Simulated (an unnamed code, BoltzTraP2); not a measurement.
# CaC2: deformation potentials from strained cells

What does a small strain do to the gap and valleys of CaC2? The cell was relaxed beforehand at this level; its volume lies 4.2 % under that of the starting entry.

Main program and level: unnamed code; DFT PBEsol, scalar-relativistic, plane waves, PAW.

## 1. The structure

It takes space group Immm (No. 71, orthorhombic). Conventional cell: a = 3.733 Å, b = 4.844 Å, c = 5.261 Å, α = 90.00°, β = 90.00°, γ = 90.00°. Ca has 8 C at 2.59 to 2.70 Å nearest. Nearest to C lie 1 C at 1.26 Å and 4 Ca at 2.59 to 2.70 Å. Farther neighbours are not listed.

As a file:

```cif
data_structure
_symmetry_space_group_name_H-M 'P 1'
_symmetry_Int_Tables_number 1
_cell_length_a 4.0336
_cell_length_b 4.0336
_cell_length_c 4.0336
_cell_angle_alpha 124.871
_cell_angle_beta 106.187
_cell_angle_gamma 98.597
_cell_volume 47.57
loop_
_atom_site_label
_atom_site_type_symbol
_atom_site_fract_x
_atom_site_fract_y
_atom_site_fract_z
_atom_site_occupancy
Ca1 Ca 0.00000 0.00000 0.00000 1
C2 C 0.37035 0.50000 0.87035 1
C3 C 0.62965 0.50000 0.12965 1
```

## 2. Tighter thresholds

The runs that follow take small differences, which need a base closer to rest than an ordinary relaxation gives.

input.yaml

```yaml
crystal:
  lattice:
    - [-1.8665502128, 2.4222259218, 2.6303878161]
    - [1.8665502128, -2.4222259218, 2.6303878161]
    - [1.8665502128, 2.4222259218, -2.6303878161]
  atoms:
    - { symbol: Ca, position: [0.0, 0.0, 0.0] }
    - { symbol: C, position: [0.3703503543, 0.5, 0.8703503543] }
    - { symbol: C, position: [0.6296496457, 0.5, 0.1296496457] }
kpoints:
  mp_grid: { grid: [10, 10, 10] }
hamiltonian:
  xc: pbesol
scf:
  occupations: { method: fixed }
output:
  forces: true
  stress: true
  eigenvalues: true
relax:
  adjacent_minimum: "off"
  f_tol: 0.001
  max_steps: 60
  cell: { stress_tol: 0.01 }
```

Launch:

```console
dft run input.yaml --threads 2 --pin off --max-ram 5120MiB --backend cpu --events-out ev --progress --plain --runs-dir out
```

Numbers of over 12 decimals in the logs are rounded to 6 here.

The program printed:

```text
Engine: dft, aarch64-unknown-linux-gnu
Pseudopotentials: kind: paw
Pseudopotential: Ca, paw, valence charge 10, recommended cutoff 420 eV (normal), Ca.paw
Pseudopotential: C, paw, valence charge 4, recommended cutoff 420 eV (normal), C.paw
Functional definition: PBEsol
  exchange = pbesol_x
  correlation = pbesol_c
Crystal: 3 atoms, lattice volume = 47.570 Å³
[...]
cell:  # Å, volume = 47.5701 Å³
    - [-1.8665502128, 2.4222259218, 2.6303878161]
    - [1.8665502128, -2.4222259218, 2.6303878161]
    - [1.8665502128, 2.4222259218, -2.6303878161]
  atoms:
    - { symbol: Ca, position: [0.0, 0.0, 0.0] }
    - { symbol: C, position: [0.370350, 0.500000, 0.870350] }
    - { symbol: C, position: [0.6296496457, 0.500000, 0.129650] }
[key lines of the parts left out:]
SCF converged after 6 iterations
Free energy (F): -2286.885986 eV
Fermi energy:    4.475371 eV
P = ⅓ Tr σ = 0.0029 GPa (0.029 kbar)
```

Run time: 8.4 s. Hardware: 2 threads of Arm Neoverse V1, shared host; peak memory 0.38 GiB; 16 s of CPU time.

Little changed from the start: no atom moved by 0.005 Å and no cell edge by 0.1 %.

Numbers from this step:

```yaml
free_energy: -2286.8860 eV
pressure: 0.002924 GPa
energy_per_atom: -762.2953 eV
volume_per_atom: 15.86 Å³
vbm_k: 0.2, -0.3000, 0.3
cbm_k: 0, 0, 0
gap_on_the_ground_state_mesh: 2.185 eV
direct_gap_on_the_ground_state_mesh: 2.456 eV
```

## 3. Effective masses

The curvature is taken from levels at small steps around each extremum, in 13 directions and at two step lengths.

input.yaml, the sections that differ from step 2:

```yaml
scf:
  occupations: { method: gaussian, width: 0.01 }
  n_extra_bands: 9
output:
  eigenvalues: true
  eigenstates:
    kpoints:
      - [0.0, 0.0, 0.0]
      - [-0.002376566, 0.002376566, 0.002376566]
      - [0.003084074, -0.003084074, 0.003084074]
      - [0.003349114, 0.003349114, -0.003349114]
      - [0.000500284, -0.000500284, 0.003861255]
      - [-0.003861255, 0.003861255, -0.000500284]
      - [0.000687695, 0.004048667, -0.000687695]
      - [-0.004048667, -0.000687695, 0.004048667]
      [... 204 more points cut here ...]
checkpoint:
  read: start.run
  write: ck
  compress: false
  write_wavefunctions: false
  write_every: 100000
# crystal, kpoints, hamiltonian: as in step 2
# relax: removed
```

The program printed:

```text
Warning: checkpoint.read: basis.xc_grid differs: saved 2, current 1 (points along each axis for each point of the dense box; where the key is left out runs that use forces, runs that use the stress, dielectric runs by a finite field, finite-displacement phonons, runs of phonons.displacement_patterns under a GGA or a meta-GGA, phonons by method: dfpt, dielectric runs by the response, runs on support functions, runs on [...]
[...]
--- Band table (eV; the first three rows and the last of 171) ---
  k-point 0: bands = [... 5 lower, 2.1716, 2.2233, 3.9556, 4.2047, 6.6605, 8.0178, 10.1558, 10.4430, ... 5 higher]
  k-point 1: bands = [... 5 lower, 1.6168, 2.7210, 3.8523, 4.0833, 6.8269, 8.3079, 10.3358, 10.3531, ... 5 higher]
  k-point 2: bands = [... 5 lower, 1.1610, 3.0458, 3.6447, 3.8662, 7.0891, 8.8470, 10.3267, 10.8218, ... 5 higher]
  k-point 170: bands = [... 5 lower, 1.0303, 2.2473, 3.3623, 3.5983, 8.8303, 9.3685, 11.2122, 11.9371, ... 5 higher]
[key lines of the parts left out:]
SCF converged after 7 iterations
Free energy (F): -2286.885993 eV
Fermi energy:    5.567948 eV
```

Elapsed: 7 s, on 2 threads; peak memory 0.38 GiB; 14 s of CPU time.

Numbers from this step:

- gap: 2.152 eV
- least direct gap at the extrema: 2.456 eV

Principal masses from central differences at 0.008 and 0.03 1/Å; none where several bands meet, where no mass tensor could be fitted or where the gap at the point is too small for a parabola. Band extrema:

```csv
band,point,k1,k2,k3,valleys in the zone,degeneracy,E - E_VBM (eV),direct gap there (eV),m1 (m_e),m2 (m_e),m3 (m_e),DOS mass of one valley (m_e),conductivity mass (m_e),non-parabolicity (1/eV)
conduction,Γ,0,0,0,1,1,2.152,2.456,0.385,0.574,1.35,0.668,0.59,-
conduction,T,0,0,-0.5,2,1,2.433,3.229,0.382,0.393,2.58,0.729,0.541,-
valence,Γ-Y_0 0.57,0.2656,-0.2656,0.2656,2,1,0,4.249,0.484,1.95,3.02,1.42,1.03,-
valence,Γ,0,0,0,1,1,-0.3037,2.456,0.88,1.52,1.98,1.38,1.31,-
```

The refined gap is 2.152 eV, 33 meV under the value on the ground-state mesh, which misses an extremum.

## 4. Strained cell: uniform, +0.5 %

Uniform scaling of the cell gives the volume potentials and the stiffness against it.

The cell differs from the one that the last finished run ended in (a 4.034 → 4.054 Å, b 4.034 → 4.054 Å, c 4.034 → 4.054 Å).

input.yaml

```yaml
crystal:
  lattice:
    - [-1.8758829639, 2.4343370514, 2.6435397552]
    - [1.8758829639, -2.4343370514, 2.6435397552]
    - [1.8758829639, 2.4343370514, -2.6435397552]
  atoms:
    - { symbol: Ca, position: [0.0, 0.0, 0.0] }
    - { symbol: C, position: [0.3703503543, 0.5, 0.8703503543] }
    - { symbol: C, position: [0.6296496457, 0.5, 0.1296496457] }
kpoints:
  mp_grid: { grid: [8, 8, 8] }
hamiltonian:
  xc: pbesol
scf:
  occupations: { method: gaussian, width: 0.01 }
  n_extra_bands: 6
output:
  forces: true
  stress: true
  eigenvalues: true
  eigenstates:
    kpoints:
      - [0.0, 0.0, 0.0]
      - [0.5, 0.5, 0.0]
      - [0.0, 0.0, 0.5]
      - [-0.265554948, 0.265554948, -0.265554948]
  write_potential: true
  volumetric_format: npy
relax:
  adjacent_minimum: "off"
  f_tol: 0.002
  max_steps: 30
```

The program printed:

```text
[...]
k-point 94: bands = [... 5 lower, 0.9029, 2.1345, 3.2551, 3.4742, 8.6799, 9.2304, 11.0397, 11.7323, ... 2 higher]
--- Relaxed structure (4 steps of the walk, 4 accepted, 0 SCFs on fresh bases) ---
  F+E_penalty+E_count = -2286.88388311 eV   max|allowed force component| = 7.764e-4 eV/Å
  atoms:
    - { symbol: Ca, position: [0.0, 0.0, 0.0] }
    - { symbol: C, position: [0.370907, 0.5, 0.870907] }
    - { symbol: C, position: [0.629093, 0.5, 0.129093] }
[key lines of the parts left out:]
SCF converged after 6 iterations
Free energy (F): -2286.883883 eV
Fermi energy:    5.458035 eV
P = ⅓ Tr σ = -0.9239 GPa (-9.239 kbar)
```

It took 8.6 s on 2 threads; peak memory 0.36 GiB; 17 s of CPU time.

The steps of the relaxation:

```csv
step,energy less that of the first step (eV),largest force component (eV/Å)
1,0.0000,0.4152
2,-0.0011,0.0625
3,-0.0011,0.0008
4,-0.0011,0.0008
```

Forces are held to the 8 operations that the run works with; a distortion that breaks them can't arise in this run.

From the run's Fermi level; bands 1 to 9 are filled. Levels at the listed points:

```csv
k1,k2,k3,band 7 (eV),band 8 (eV),band 9 (eV),band 10 (eV),band 11 (eV),band 12 (eV)
0,0,0,-3.38,-1.642,-1.386,1.105,2.443,4.526
0.5,0.5,0,-2.541,-2.266,-1.861,1.382,2.704,6.025
0,0,0.5,-2.541,-2.266,-1.861,1.382,2.704,6.025
-0.2656,0.2656,-0.2656,-2.776,-2.075,-1.092,3.16,4.097,5.331
```

The pressure is -0.92 GPa.

## 5. Strained cell: uniform, -0.5 %

The opposite sign, so that central differences cancel the even orders.

The cell differs from the one that the last finished run ended in (a 4.054 → 4.013 Å, b 4.054 → 4.013 Å, c 4.054 → 4.013 Å).

input.yaml, as its differences from that of step 4:

```diff
@@ -2,5 +2,5 @@
   lattice:
-    - [-1.8758829639, 2.4343370514, 2.6435397552]
-    - [1.8758829639, -2.4343370514, 2.6435397552]
-    - [1.8758829639, 2.4343370514, -2.6435397552]
+    - [-1.8572174617, 2.4101147922, 2.617235877]
+    - [1.8572174617, -2.4101147922, 2.617235877]
+    - [1.8572174617, 2.4101147922, -2.617235877]
   atoms:
```

The program printed:

```text
[...]
Crystal: 3 atoms, lattice volume = 46.860 Å³
Basis set: ecut = 420 eV, 911 PW (Γ), exchange–correlation on 54×54×54 points (8 copies of the dense FFT grid, shifted against one another)
Bands: 15, of which v1, the nominal top of the filled ones, is band 9 counted from 1 (8 counted from 0)
Symmetry: 8 space group operations
[...]
k-points: 95 of 512
[...]
k-point 94: bands = [... 5 lower, 1.1614, 2.3631, 3.4720, 3.7256, 8.9833, 9.5094, 11.3873, 12.1449, ... 2 higher]
--- Relaxed structure (4 steps of the walk, 4 accepted, 0 SCFs on fresh bases) ---
  F+E_penalty+E_count = -2286.88379469 eV   max|allowed force component| = 6.322e-4 eV/Å
  atoms:
    - { symbol: Ca, position: [0.0, 0, 0] }
    - { symbol: C, position: [0.369791, 0.5, 0.869791] }
    - { symbol: C, position: [0.630209, 0.5, 0.130209] }
[key lines of the parts left out:]
SCF converged after 6 iterations
Free energy (F): -2286.883795 eV
Fermi energy:    5.701891 eV
P = ⅓ Tr σ = 0.9953 GPa (9.953 kbar)
```

It took 8.4 s on 2 threads; peak memory 0.35 GiB.

Step by step:

```csv
step,energy less that of the first step (eV),largest force component (eV/Å)
1,0.0000,0.4327
2,-0.0011,0.0589
3,-0.0012,0.0006
4,-0.0012,0.0006
```

The run keeps the 8 symmetry operations that it works with, so distortions that break them were not tested.

From the run's Fermi level; bands 1 to 9 are filled. Levels at the listed points:

```csv
k1,k2,k3,band 7 (eV),band 8 (eV),band 9 (eV),band 10 (eV),band 11 (eV),band 12 (eV)
0,0,0,-3.329,-1.604,-1.362,1.058,2.434,4.628
0.5,0.5,0,-2.54,-2.248,-1.871,1.343,2.742,6.2
0,0,0.5,-2.54,-2.248,-1.871,1.343,2.742,6.2
-0.2656,0.2656,-0.2656,-2.785,-2.088,-1.048,3.197,4.186,5.403
```

The pressure is 1.00 GPa.

The energy fell by 0.001 eV; the atoms end within 0.005 Å of the sites as typed.

## 6. Strained cell: along x, +0.5 %

A stretch along x gives the potentials and stresses for that axis.

input.yaml, as its differences from that of step 5:

```diff
@@ -2,5 +2,5 @@
   lattice:
-    - [-1.8572174617, 2.4101147922, 2.617235877]
-    - [1.8572174617, -2.4101147922, 2.617235877]
-    - [1.8572174617, 2.4101147922, -2.617235877]
+    - [-1.8758829639, 2.4222259218, 2.6303878161]
+    - [1.8758829639, -2.4222259218, 2.6303878161]
+    - [1.8758829639, 2.4222259218, -2.6303878161]
   atoms:
```

The program printed:

```text
[...]
Crystal: 3 atoms, lattice volume = 47.808 Å³
Basis set: ecut = 420 eV, 935 PW (Γ), exchange–correlation on 54×54×54 points (8 copies of the dense FFT grid, shifted against one another)
Bands: 15, of which v1, the nominal top of the filled ones, is band 9 counted from 1 (8 counted from 0)
Symmetry: 8 space group operations
[...]
k-points: 95 of 512
[...]
k-point 94: bands = [... 5 lower, 0.9944, 2.2131, 3.3279, 3.5346, 8.7813, 9.3173, 11.1277, 11.8650, ... 2 higher]
--- Relaxed structure (3 steps of the walk, 3 accepted, 0 SCFs on fresh bases) ---
  F+E_penalty+E_count = -2286.88555089 eV   max|allowed force component| = 9.976e-5 eV/Å
  atoms:
    - { symbol: Ca, position: [0, 0, 0] }
    - { symbol: C, position: [0.370318, 0.500000, 0.870318] }
    - { symbol: C, position: [0.629682, 0.500000, 0.129682] }
[key lines of the parts left out:]
SCF converged after 6 iterations
Free energy (F): -2286.885551 eV
Fermi energy:    5.546220 eV
P = ⅓ Tr σ = -0.2956 GPa (-2.956 kbar)
```

It took 6.8 s on 2 threads; peak memory 0.35 GiB.

Hardly anything moved in the relaxation; the energy changed by under 0.2 meV an atom.

From the run's Fermi level; bands 1 to 9 are filled. Levels at the listed points:

```csv
k1,k2,k3,band 7 (eV),band 8 (eV),band 9 (eV),band 10 (eV),band 11 (eV),band 12 (eV)
0,0,0,-3.365,-1.637,-1.4,1.088,2.413,4.561
0.5,0.5,0,-2.544,-2.27,-1.86,1.356,2.721,6.088
0,0,0.5,-2.544,-2.27,-1.86,1.356,2.721,6.088
-0.2656,0.2656,-0.2656,-2.783,-2.106,-1.076,3.151,4.139,5.329
```

## 7. Strained cell: along x, -0.5 %

The opposite sign, so that central differences cancel the even orders.

input.yaml, as its differences from that of step 6:

```diff
@@ -2,5 +2,5 @@
   lattice:
-    - [-1.8758829639, 2.4222259218, 2.6303878161]
-    - [1.8758829639, -2.4222259218, 2.6303878161]
-    - [1.8758829639, 2.4222259218, -2.6303878161]
+    - [-1.8572174617, 2.4222259218, 2.6303878161]
+    - [1.8572174617, -2.4222259218, 2.6303878161]
+    - [1.8572174617, 2.4222259218, -2.6303878161]
   atoms:
```

The program printed:

```text
[...]
Crystal: 3 atoms, lattice volume = 47.332 Å³
Basis set: ecut = 420 eV, 927 PW (Γ), exchange–correlation on 54×54×54 points (8 copies of the dense FFT grid, shifted against one another)
Bands: 15, of which v1, the nominal top of the filled ones, is band 9 counted from 1 (8 counted from 0)
Symmetry: 8 space group operations
[...]
k-points: 95 of 512
[...]
k-point 94: bands = [... 5 lower, 1.0668, 2.2820, 3.3974, 3.6633, 8.8796, 9.4213, 11.2977, 12.0099, ... 2 higher]
--- Relaxed structure (3 steps of the walk, 3 accepted, 0 SCFs on fresh bases) ---
  F+E_penalty+E_count = -2286.88554566 eV   max|allowed force component| = 1.618e-4 eV/Å
  atoms:
    - { symbol: Ca, position: [0, 0, 0.0] }
    - { symbol: C, position: [0.370383, 0.500000, 0.870383] }
    - { symbol: C, position: [0.629617, 0.5, 0.129617] }
[key lines of the parts left out:]
SCF converged after 6 iterations
Free energy (F): -2286.885546 eV
Fermi energy:    5.611404 eV
P = ⅓ Tr σ = 0.3101 GPa (3.101 kbar)
```

Elapsed: 6.8 s, on 2 threads; peak memory 0.35 GiB.

Hardly anything moved in the relaxation; the energy changed by under 0.2 meV an atom.

From the run's Fermi level; bands 1 to 9 are filled. Levels at the listed points:

```csv
k1,k2,k3,band 7 (eV),band 8 (eV),band 9 (eV),band 10 (eV),band 11 (eV),band 12 (eV)
0,0,0,-3.345,-1.609,-1.348,1.075,2.466,4.592
0.5,0.5,0,-2.538,-2.244,-1.872,1.369,2.726,6.141
0,0,0.5,-2.538,-2.244,-1.872,1.369,2.726,6.141
-0.2656,0.2656,-0.2656,-2.779,-2.055,-1.064,3.206,4.144,5.405
```

## 8. Strained cell: along y, +0.5 %

A stretch along y gives the potentials and stresses for that axis.

The cell differs from the one that the last finished run ended in (a 4.029 → 4.041 Å, b 4.029 → 4.041 Å, c 4.029 → 4.041 Å, γ 98.5 → 98.8°).

input.yaml, as its differences from that of step 7:

```diff
@@ -2,5 +2,5 @@
   lattice:
-    - [-1.8572174617, 2.4222259218, 2.6303878161]
-    - [1.8572174617, -2.4222259218, 2.6303878161]
-    - [1.8572174617, 2.4222259218, -2.6303878161]
+    - [-1.8665502128, 2.4343370514, 2.6303878161]
+    - [1.8665502128, -2.4343370514, 2.6303878161]
+    - [1.8665502128, 2.4343370514, -2.6303878161]
   atoms:
```

The program printed:

```text
[...]
Crystal: 3 atoms, lattice volume = 47.808 Å³
Basis set: ecut = 420 eV, 927 PW (Γ), exchange–correlation on 60×60×60 points (8 copies of the dense FFT grid, shifted against one another)
Bands: 15, of which v1, the nominal top of the filled ones, is band 9 counted from 1 (8 counted from 0)
Symmetry: 8 space group operations
[...]
k-points: 95 of 512
[...]
k-point 94: bands = [... 5 lower, 0.9697, 2.2151, 3.3410, 3.5680, 8.7749, 9.3476, 11.1382, 11.8643, ... 2 higher]
--- Relaxed structure (4 steps of the walk, 4 accepted, 0 SCFs on fresh bases) ---
  F+E_penalty+E_count = -2286.88537640 eV   max|allowed force component| = 8.712e-4 eV/Å
  atoms:
    - { symbol: Ca, position: [0, 0, 0] }
    - { symbol: C, position: [0.370947, 0.500000, 0.870947] }
    - { symbol: C, position: [0.629053, 0.500000, 0.129053] }
[key lines of the parts left out:]
SCF converged after 6 iterations
Free energy (F): -2286.885376 eV
Fermi energy:    5.523864 eV
P = ⅓ Tr σ = -0.3697 GPa (-3.697 kbar)
```

Elapsed: 8.5 s, on 2 threads; peak memory 0.36 GiB.

From the run's Fermi level; bands 1 to 9 are filled. Levels at the listed points:

```csv
k1,k2,k3,band 7 (eV),band 8 (eV),band 9 (eV),band 10 (eV),band 11 (eV),band 12 (eV)
0,0,0,-3.355,-1.614,-1.353,1.087,2.469,4.586
0.5,0.5,0,-2.526,-2.243,-1.862,1.389,2.727,6.09
0,0,0.5,-2.526,-2.243,-1.862,1.389,2.727,6.09
-0.2656,0.2656,-0.2656,-2.763,-2.048,-1.074,3.182,4.115,5.378
```

The relaxation ends 0.4 meV an atom lower, with a largest force component of 8.7e-4 eV/Å.

## 9. Strained cell: along y, -0.5 %

The opposite sign, so that central differences cancel the even orders.

The cell differs from the one that the last finished run ended in (a 4.041 → 4.026 Å, b 4.041 → 4.026 Å, c 4.041 → 4.026 Å, α 125.0 → 124.8°, β 105.9 → 106.5°, γ 98.8 → 98.4°).

input.yaml, as its differences from that of step 8:

```diff
@@ -2,5 +2,5 @@
   lattice:
-    - [-1.8665502128, 2.4343370514, 2.6303878161]
-    - [1.8665502128, -2.4343370514, 2.6303878161]
-    - [1.8665502128, 2.4343370514, -2.6303878161]
+    - [-1.8665502128, 2.4101147922, 2.6303878161]
+    - [1.8665502128, -2.4101147922, 2.6303878161]
+    - [1.8665502128, 2.4101147922, -2.6303878161]
   atoms:
```

The program printed:

```text
[...]
Crystal: 3 atoms, lattice volume = 47.332 Å³
Basis set: ecut = 420 eV, 927 PW (Γ), exchange–correlation on 54×54×54 points (8 copies of the dense FFT grid, shifted against one another)
Bands: 15, of which v1, the nominal top of the filled ones, is band 9 counted from 1 (8 counted from 0)
Symmetry: 8 space group operations
[...]
k-points: 95 of 512
[...]
k-point 94: bands = [... 5 lower, 1.0922, 2.2799, 3.3839, 3.6291, 8.8858, 9.3900, 11.2869, 12.0103, ... 2 higher]
--- Relaxed structure (4 steps of the walk, 4 accepted, 0 SCFs on fresh bases) ---
  F+E_penalty+E_count = -2286.88541510 eV   max|allowed force component| = 8.119e-4 eV/Å
  atoms:
    - { symbol: Ca, position: [0, 0, 0] }
    - { symbol: C, position: [0.369749, 0.500000, 0.869749] }
    - { symbol: C, position: [0.630251, 0.500000, 0.130251] }
[key lines of the parts left out:]
SCF converged after 6 iterations
Free energy (F): -2286.885415 eV
Fermi energy:    5.634481 eV
P = ⅓ Tr σ = 0.3869 GPa (3.869 kbar)
```

It took 8.4 s on 2 threads; peak memory 0.35 GiB; 16 s of CPU time.

From the run's Fermi level; bands 1 to 9 are filled. Levels at the listed points:

```csv
k1,k2,k3,band 7 (eV),band 8 (eV),band 9 (eV),band 10 (eV),band 11 (eV),band 12 (eV)
0,0,0,-3.356,-1.633,-1.395,1.077,2.409,4.566
0.5,0.5,0,-2.556,-2.273,-1.87,1.336,2.719,6.12
0,0,0.5,-2.556,-2.273,-1.87,1.336,2.719,6.12
-0.2656,0.2656,-0.2656,-2.799,-2.115,-1.066,3.175,4.168,5.354
```

The relaxation ends 0.4 meV an atom lower, with a largest force component of 8.1e-4 eV/Å.

(Continued in part 2 of 2.)

[Launcher and loader lines and one remark on files are left out of these logs.]

[Logs are printed without paths, hosts, clocks, repeated set-up lines and the standing remarks that a program may print on its own settings, such as how far it seeks lower states.]

[Hosts, paths, dates, database ids (printed as entryN), source tags and the programs' standing remarks are cut or masked in the printed files.]
